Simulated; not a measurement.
# MgSc2S4 (Fd-3m): V_Mg-Te_S, q = −3, part 2 of 2

Aim: the structure, spin and electronic states of V_Mg-Te_S in MgSc2S4 (Fd-3m) with charge −3. The model is a cell of 56 host atoms with 1 site emptied and Te put on another atom's site.

Plane-wave PAW DFT, PBEsol and LDA; relaxation and single points of a defect supercell at fixed charge in a uniform background.

So far: The structure; Relaxing the atoms, PBEsol.

## (3) Single point

Level of this step: plane-wave PAW DFT, PBEsol; single point of a charged defect supercell on the structure relaxed with PBEsol.

Defect states can disperse in a cell of this size, so the energy is taken again at a 2×2×2 shifted mesh, on the relaxed structure. This run also reports how far each state near the gap is spread, and the spin density at the nuclei.

The sampling is now a 2×2×2 shifted mesh.

Input file qm3_M1.point/input.yaml:

```yaml
crystal:
  checkpoint: "../qm3_M1.relax.run"
  host: checkpoint
total_charge: -3
basis:
  ecutwfc: 420
  xc_grid: 2
hamiltonian:
  xc: pbesol
kpoints:
  mp_grid: { grid: [2, 2, 2], shift: [0.5, 0.5, 0.5] }
magnetization:
  spin_polarized: true
  initial_magnetization: 1
  spin_locking: { lock_magnetization: hard }
scf:
  occupations: { method: fermi_dirac, width: 0.01 }
  max_iter: 80
output:
  forces: true
  eigenvalues: true
  charged_corrections:
    epsilon: 6.61
    static_epsilon: 15.67
    defect_position: [0.316541, 0.683459, 0.683459]
  eigenstates: { localisation: true }
  populations: true
  efg: {}
checkpoint:
  read: "../qm3_M1.relax.run"
  write: "../qm3_M1.point.run"
  compress: false
  write_wavefunctions: false
  write_every: 100000
```

Launch:

```console
$ dft run input.yaml --threads 4 --pin off --max-ram 14131MiB --backend cpu --events-out ev --progress --plain --runs-dir out
```

Numbers of over 12 decimals in the logs are rounded to 6 here.

What it wrote:

```text
[...]
crystal.checkpoint: the structure is that of <dir>, a `relax` run, at its step 7: its result, under pbesol at a charge of -3 e; 55 atoms read, 0 with a starting moment; crystal.structure_sha256 for this input is
Te: output.efg is read without spin–orbit coupling, which moves field gradients at and beside such atoms by some per cent and up to a factor of two; PAW files take it under magnetization.noncollinear and magnetization.spin_orbit
[...]
Crystal: 55 atoms, lattice volume = 1184.527 Å³
Basis set: ecut = 420 eV, 23031 PW (Γ), exchange–correlation on 144×144×144 points (8 copies of the dense FFT grid, shifted against one another)
Bands: 281, of which v1, the nominal top of the filled ones, is band 226 counted from 1 (225 counted from 0)
Symmetry: 1 space group operations
[...]
k-points: 4 of 8 (time reversal used)
[...]
Stability of the state it starts from, as read at its close in the collinear treatment: not read negative (Ritz values of 1 − χ₀K, real part plus size of imaginary part, from 1.1 to 2.3, by its mixing steps under no symmetry); [...]
Starting moments: Σ|m| = 1 μB on 55 of 55 sites; this step starts from the density that it was given
[...]
iter 1 solved again at ethr=1.65e-6 eV; its pass at ethr=3.10e-3 eV (dr2=7.45e-3 eV) is discarded
[...]
SCF iter   8: F=-81575.733604 eV  HF=-81575.733604 eV  |F-HF|=4.21e-9  |Δ(HF+E_count)|=   6.17e-9  Δρ=4.16e-7 (↑4.16e-7 ↓3.60e-7)  dr2=1.27e-8  dr2_m=1.00e-10  M=1.000 μB ∫|m|=1.079 μB  ethr=1.64e-11  ⟨swp⟩=3.0  Hψ=5352  notcnv=0
SCF 1 converged in 8 iterations: F = -81575.733604 eV  dr2 = 1.27e-8
[...]
SCF converged after 8 iterations
[...]
Magnetization: 1.0000 μB (226.0000 up, 225.0000 down)
Absolute magnetization: 1.0795 μB (∫|ρ↑−ρ↓|, with the PAW one-centre terms)
[...]
Per-site moments (μB) at R_I (Å): [(0.00652551, 0.999352), (0.00696094, 0.999602), (0.00702603, 1.001192), [... 52 left out ...]
Free energy (F): -81575.733604 eV
[...]
Internal energy: -81575.733068 eV  (E = F + TS)
E sigma→0 (E₀):  -81575.733336 eV
Entropy (-TS):   -0.000536 eV (-0.010 meV/atom)
Fermi energy:    7.815734 (↑ 7.827977, ↓ 7.032015) eV
[...]
--- Forces (eV/Å), atoms counted from 1 ---
  atom   1  Mg    -0.00065386     0.00228259     0.00313062
  atom   2  Mg     0.00336458     0.00187222     0.00106970
  [... 8 atoms left out ...]
  atom  11  Sc    -0.03803793     0.00319124     0.00481365
  atom  12  Sc    -0.00899922    -0.00409297    -0.00760364
  [... 4 atoms left out ...]
  atom  17  Sc    -0.01033893    -0.00692737    -0.00449428
  [... 7 atoms left out ...]
  atom  25  Te    -0.00604302     0.00544439     0.00438390
  [... 11 atoms left out ...]
  atom  37  S      0.01928285     0.00585083    -0.00696785
  [... 3 atoms left out ...]
  atom  41  S     -0.00097671     0.01478173     0.01518111
  [... 2 atoms left out ...]
  atom  44  S      0.01187066    -0.02873572    -0.00268207
  [... 2 atoms left out ...]
  atom  47  S      0.00320771    -0.01553031    -0.00978743
  [... 1 atom left out ...]
  atom  49  S      0.01245504    -0.00207737    -0.02802631
  [... 3 atoms left out ...]
  atom  53  S      0.01979624    -0.00726834     0.00693310
  [... 2 atoms left out ...]
  max |Σ_I F_I| component: 6.65e-6 eV/Å
--- PAW observables at the nuclei: V_zz in 10²¹ V/m², potentials from the cell's mean, atoms counted from 1 ---
  [... 20 lines on atoms farther from the defect left out ...]
  atom  11  Sc V_zz =    -0.517124   η = 0.1156   by run symmetry: allowed
            electrostatic potential = -2365.980146 V   contact ρ = 48426.743766 e/Å³   contact ρ_s (e/Å³): all electrons +0.011971, valence +0.039694
  atom  12  Sc V_zz =    -0.505179   η = 0.1212   by run symmetry: allowed
[...]
atom  17  Sc V_zz =    -0.507229   η = 0.1237   by run symmetry: allowed
[...]
atom  25  Te V_zz =    +1.269943   η = 0.2187   by run symmetry: allowed
[...]
atom  37  S  V_zz =    +0.232771   η = 0.9966   by run symmetry: allowed
[...]
atom  41  S  V_zz =    +0.284807   η = 0.7515   by run symmetry: allowed
[...]
atom  44  S  V_zz =    +1.772149   η = 0.1893   by run symmetry: allowed
[...]
atom  47  S  V_zz =    +1.812328   η = 0.1791   by run symmetry: allowed
[...]
atom  49  S  V_zz =    +1.771509   η = 0.1917   by run symmetry: allowed
[...]
atom  53  S  V_zz =    +0.232632   η = 0.9953   by run symmetry: allowed
[...]
--- Charged-cell corrections in eV (Makov–Payne, q = -3.000 e, ε = 6.610 of the electrons, 15.670 with the ions) ---
[...]
E_corr1          = +2.628771  (monopole, q²α_M/2εL)
  F Makov-Payne    = n/a  (the rows are of the electrons' constant alone; dft place-levels tells what screens the charge)
[...]
--- Band table (eV; the first three rows and the last of 8) ---
[...]
[... further k-points left out ...]
--- Löwdin populations: 55 sites ---
  site symbol       q [e]    m [muB]
     0     Mg      8.5797     0.0142
     1     Mg      8.5806     0.0153
  [... 8 atoms left out ...]
    10     Sc     10.2764     0.0385
    11     Sc     10.2772     0.0383
  [... 4 atoms left out ...]
    16     Sc     10.2771     0.0383
  [... 7 atoms left out ...]
    24     Te     16.3815    -0.0008
  [... 11 atoms left out ...]
    36      S      6.5076     0.0034
  [... 3 atoms left out ...]
    40      S      6.5083     0.0033
  [... 2 atoms left out ...]
    43      S      6.7442    -0.0003
  [... 2 atoms left out ...]
    46      S      6.7435    -0.0003
  [... 1 atom left out ...]
    48      S      6.7443    -0.0003
  [... 3 atoms left out ...]
    52      S      6.5076     0.0034
  [... 2 atoms left out ...]
  spilling = 0.005214 (of n_electrons = 451.000000)
```

Elapsed: 8.2 min, on 4 threads of AMD EPYC 7571, shared host; peak memory 6.5 GiB.

The column dr2 measures how far the density is from self-consistency, as an energy; F and HF (Harris–Foulkes) agree once it is small.

Under PBEsol at a 2×2×2 shifted mesh the largest force component on this structure is 0.04 eV/Å.

From eigenstates.tsv, first k-point; energies on the run's zero. The participation number counts the atoms that a state is spread over, of 55; bands count from 0.

| spin | band | energy (eV) | occupation | participation | largest share on | share |
| --- | --- | --- | --- | --- | --- | --- |
| down | 219 | 5.507 | 1.00 | 27.4 | S37 | 0.07 |
| down | 220 | 5.670 | 1.00 | 26.2 | S41 | 0.09 |
| down | 221 | 5.670 | 1.00 | 26.8 | Te25 | 0.07 |
| down | 222 | 5.955 | 1.00 | 4.6 | Te25 | 0.45 |
| down | 223 | 6.183 | 1.00 | 7.4 | Te25 | 0.34 |
| down | 224 | 6.186 | 1.00 | 7.5 | Te25 | 0.34 |
| down | 225 | 7.858 | 0.00 | 31.6 | Sc10 | 0.07 |
| down | 226 | 7.918 | 0.00 | 28.3 | Sc22 | 0.07 |
| down | 227 | 7.921 | 0.00 | 28.8 | Sc14 | 0.06 |
| down | 228 | 8.115 | 0.00 | 29.8 | Sc12 | 0.07 |
| down | 229 | 8.156 | 0.00 | 29.1 | Sc23 | 0.07 |
| up | 220 | 5.665 | 1.00 | 26.5 | Te25 | 0.07 |
| up | 221 | 5.666 | 1.00 | 25.7 | S41 | 0.10 |
| up | 222 | 5.950 | 1.00 | 4.6 | Te25 | 0.45 |
| up | 223 | 6.176 | 1.00 | 7.5 | Te25 | 0.34 |
| up | 224 | 6.183 | 1.00 | 7.5 | Te25 | 0.34 |
| up | 225 | 7.770 | 1.00 | 27.9 | Sc10 | 0.08 |
| up | 226 | 7.891 | 0.00 | 27.2 | Sc22 | 0.08 |
| up | 227 | 7.894 | 0.00 | 27.8 | Sc14 | 0.07 |
| up | 228 | 8.075 | 0.00 | 29.7 | Sc12 | 0.07 |
| up | 229 | 8.118 | 0.00 | 29.2 | Sc23 | 0.07 |
| up | 230 | 8.127 | 0.00 | 29.5 | Sc13 | 0.06 |

Under PBEsol at the first k-point of a 2×2×2 shifted mesh, the highest filled state is spin up, spread over 28 of 55 atoms, and the lowest empty one, 0.09 eV above it, is spin down, spread over 32 of 55 atoms.

Valence electrons by atom (Löwdin), nearest atoms first, with the excess over far atoms of the same element, which can also hold differences between inequivalent host sites (the log counts sites from 0):

| atom | distance from the centre (Å) | electrons | excess |
| --- | --- | --- | --- |
| Te25 | 0.79 | 16.382 | - |
| S41 | 3.06 | 6.508 | -0.229 |
| S53 | 3.07 | 6.508 | -0.230 |
| S37 | 3.08 | 6.508 | -0.229 |
| Sc17 | 3.39 | 10.277 | 0.034 |
| Sc12 | 3.39 | 10.277 | 0.035 |
| Sc11 | 3.39 | 10.276 | 0.034 |
| S49 | 3.96 | 6.744 | 0.007 |

The largest moments in the atoms' spheres: Sc18 0.06, Sc14 0.06, Sc10 0.06, Sc22 0.06, Sc11 0.02, Sc12 0.02 μB.

Contact couplings A = (2/3) μ0 ge μB gN μN ρs / (2S h), for each element's most abundant magnetic isotope:

| atom | isotope | distance from the centre (Å) | contact spin density (e/Å³) | A (MHz) |
| --- | --- | --- | --- | --- |
| Mg5 | 25Mg | 6.52 | 0.346 | -14.0 |
| Mg6 | 25Mg | 6.52 | 0.345 | -14.0 |
| Mg7 | 25Mg | 6.52 | 0.345 | -14.0 |
| Mg4 | 25Mg | 4.27 | 0.308 | -12.5 |
| Mg3 | 25Mg | 4.26 | 0.308 | -12.5 |
| Mg2 | 25Mg | 4.27 | 0.306 | -12.4 |
| Mg1 | 25Mg | 5.76 | 0.281 | -11.4 |
| Te25 | 125Te | 0.79 | 0.0429 | -9.0 |
| Sc10 | 45Sc | 7.39 | 0.0348 | 5.6 |
| Sc18 | 45Sc | 7.39 | 0.0311 | 5.0 |

## (4) Single point, LDA

LDA on the same structure is run to see how far the result rests on the functional, though not on the errors that semilocal functionals share; the sampling changes too, to one point at (¼, ¼, ¼), so differences hold both changes.

The sampling is now one point at (¼, ¼, ¼).

Input file qm3_M1.lda/input.yaml:

```yaml
crystal:
  checkpoint: "../qm3_M1.relax.run"
  host: checkpoint
total_charge: -3
basis:
  ecutwfc: 420
  xc_grid: 2
hamiltonian:
  xc: lda
kpoints:
  mp_grid: { grid: [1, 1, 1], shift: [0.25, 0.25, 0.25] }
magnetization:
  spin_polarized: true
  initial_magnetization: 1
  spin_locking: { lock_magnetization: hard }
scf:
  occupations: { method: fermi_dirac, width: 0.01 }
  max_iter: 80
output:
  forces: true
  eigenvalues: true
  charged_corrections:
    epsilon: 6.61
    static_epsilon: 15.67
    defect_position: [0.316541, 0.683459, 0.683459]
checkpoint:
  write: "../qm3_M1.lda.run"
  compress: false
  write_wavefunctions: false
  write_every: 100000
```

What it wrote:

```text
[...]
Crystal: 55 atoms, lattice volume = 1184.527 Å³
Basis set: ecut = 420 eV, 23031 PW (Γ), exchange–correlation on 144×144×144 points (8 copies of the dense FFT grid, shifted against one another)
Bands: 281, of which v1, the nominal top of the filled ones, is band 226 counted from 1 (225 counted from 0)
Symmetry: 1 space group operations
[...]
k-points: 1
[...]
Starting moments: Σ|m| = 1 μB on 55 of 55 sites
[...]
SCF iter   1: F=—  HF=-80571.436451 eV  |F-HF|=—  |Δ(HF+E_count)|=         —  Δρ=1.65e-2 (↑1.65e-2 ↓1.63e-2)  dr2=3.74e1  dr2_m=1.77e-2  M=1.000 μB ∫|m|=1.004 μB  β_m=0.30  ethr=3.10e-3  ⟨swp⟩=6.0  Hψ=1972  notcnv=0  defer=5
[...]
atom   2  Mg    -0.00668659    -0.00020294    -0.00104659
  [... 8 atoms left out ...]
  atom  11  Sc     0.00795997     0.00821764     0.00988878
  atom  12  Sc    -0.00745179    -0.00614850     0.00890581
  [... 4 atoms left out ...]
  atom  17  Sc    -0.00877607     0.00951665    -0.00656438
  [... 7 atoms left out ...]
  atom  25  Te     0.09576827    -0.09660226    -0.09772734
  [... 11 atoms left out ...]
  atom  37  S     -0.10625730    -0.11069368     0.10304751
  [... 3 atoms left out ...]
  atom  41  S      0.10980943     0.10416257     0.10453412
  [... 2 atoms left out ...]
  atom  44  S      0.04473040    -0.02777031     0.04207783
  [... 2 atoms left out ...]
  atom  47  S      0.02810691    -0.04572345     0.04279783
  [... 1 atom left out ...]
  atom  49  S      0.04524970     0.04260007    -0.02707748
  [... 3 atoms left out ...]
  atom  53  S     -0.10568873     0.10280635    -0.10959828
  [... 2 atoms left out ...]
  max |Σ_I F_I| component: 3.02e-5 eV/Å
[...]
E_corr1          = +2.628771  (monopole, q²α_M/2εL)
[...]
--- Band table (eV) ---
[...]
[key lines of the parts left out:]
SCF converged after 11 iterations
Magnetization: 1.0000 μB (226.0000 up, 225.0000 down)
Free energy (F): -80595.943098 eV
Fermi energy:    7.583086 (↑ 7.607661, ↓ 6.821736) eV
```

It took 2.5 min on 4 threads; peak memory 3.4 GiB.

Under LDA at one point at (¼, ¼, ¼) the largest force component on this structure is 0.11 eV/Å, so it isn't at rest in these settings. Filled and empty levels lie 0.06 eV apart, against 0.09 eV under PBEsol at the same k-points.

The largest moments in the atoms' spheres: Sc10 0.06, Sc14 0.06, Sc18 0.06, Sc22 0.06, Sc11 0.03, Sc12 0.02 μB.

From the caveats of place-levels on the PBEsol run of this state at a 2×2×2 shifted mesh, each cut to its opening words:

- charge −3 (1 μB): it parts from the run at its places by a charge that spreads by about 3.3 Å along one vector (1.8 Å or more is wide), by its potential at epsilon 6.61, taken [...]
- charge −3 (1 μB): a band-filling correction moves a carrier to the host's band edge, which changes its energy by -0.678 eV
- charge −3 (1 μB): its displacements don't fall off away from the defect: farther atoms stand 0.026 Å off the host's places

## (5) Results

```
charge                                                                 : −3
total moment                                                           : 1.00 μB, locked in the input
energy gained in the first finished relaxation of this state as set up : 1.78 eV, from the randomly displaced start
largest displacement from the ideal sites (PBEsol)                     : 0.43 Å
atoms nearest to the centre (PBEsol)                                   : Te 0.79, S 3.06, S 3.07, S 3.08, Sc 3.39, Sc 3.39, Sc 3.39 Å
highest filled state at the first k-point                              : spin up, spread over 28 of 55 atoms
lowest empty state at the first k-point                                : 0.09 eV above it, spin down, spread over 32 of 55 atoms
```

**Reading.** At charge −3 the cell relaxes by 1.78 eV from its start (a figure that depends in part on that start) in its first finished relaxation; after the last one (PBEsol) atoms stand up to 0.43 Å from the ideal sites; at the first k-point the highest filled state is spread over 28 of 55 atoms and the lowest empty one lies 0.09 eV above it. place-levels (PBEsol) holds charge −3 at 1 μB, and puts (−2/−3) at 1.47 eV (with band filling) above the valence top, with a gap of 1.46 eV. The energy fell by 1.783 eV from the randomly displaced start; against the sites as typed, Te25 ends farthest off, by 0.43 Å, once the mean shift is taken out. Against a neutral run at the same places, place-levels reads the difference in charge as wide (3.26 Å where it is widest against the cell, wide from 1.83 Å); the carrier so read can be that of either run. Under PBEsol at a 2×2×2 shifted mesh, the place-levels run that reads this state adds a band-filling term of -0.68 eV, which it does where it finds carriers beyond a band edge of the host. Under PBEsol the spin or a carrier reads as spread out; as far as it is, those hyperfine couplings shrink as the cell grows and aren't those of a centre alone. Under LDA at one point at (¼, ¼, ¼), the place-levels run that reads this state adds a band-filling term of -0.70 eV, which it does where it finds carriers beyond a band edge of the host. Limits: PBEsol makes the gap too small and tends to spread out bound carriers; spin–orbit coupling, which can matter with heavy atoms, is left out.

[Logs are printed without paths, hosts, clocks, repeated set-up lines and the standing remarks that a program may print on its own settings, such as how far it seeks lower states.]

[Hosts, paths, dates, database ids (printed as entryN), source tags and the programs' standing remarks are cut or masked in the printed files.]

[A defect's name tells the site on which it was built; relaxed atoms can leave that site.]

[For some hosts the program warned that the k-mesh of the response run may be too coarse for force constants and the static dielectric constant; such warnings are not shown here.]
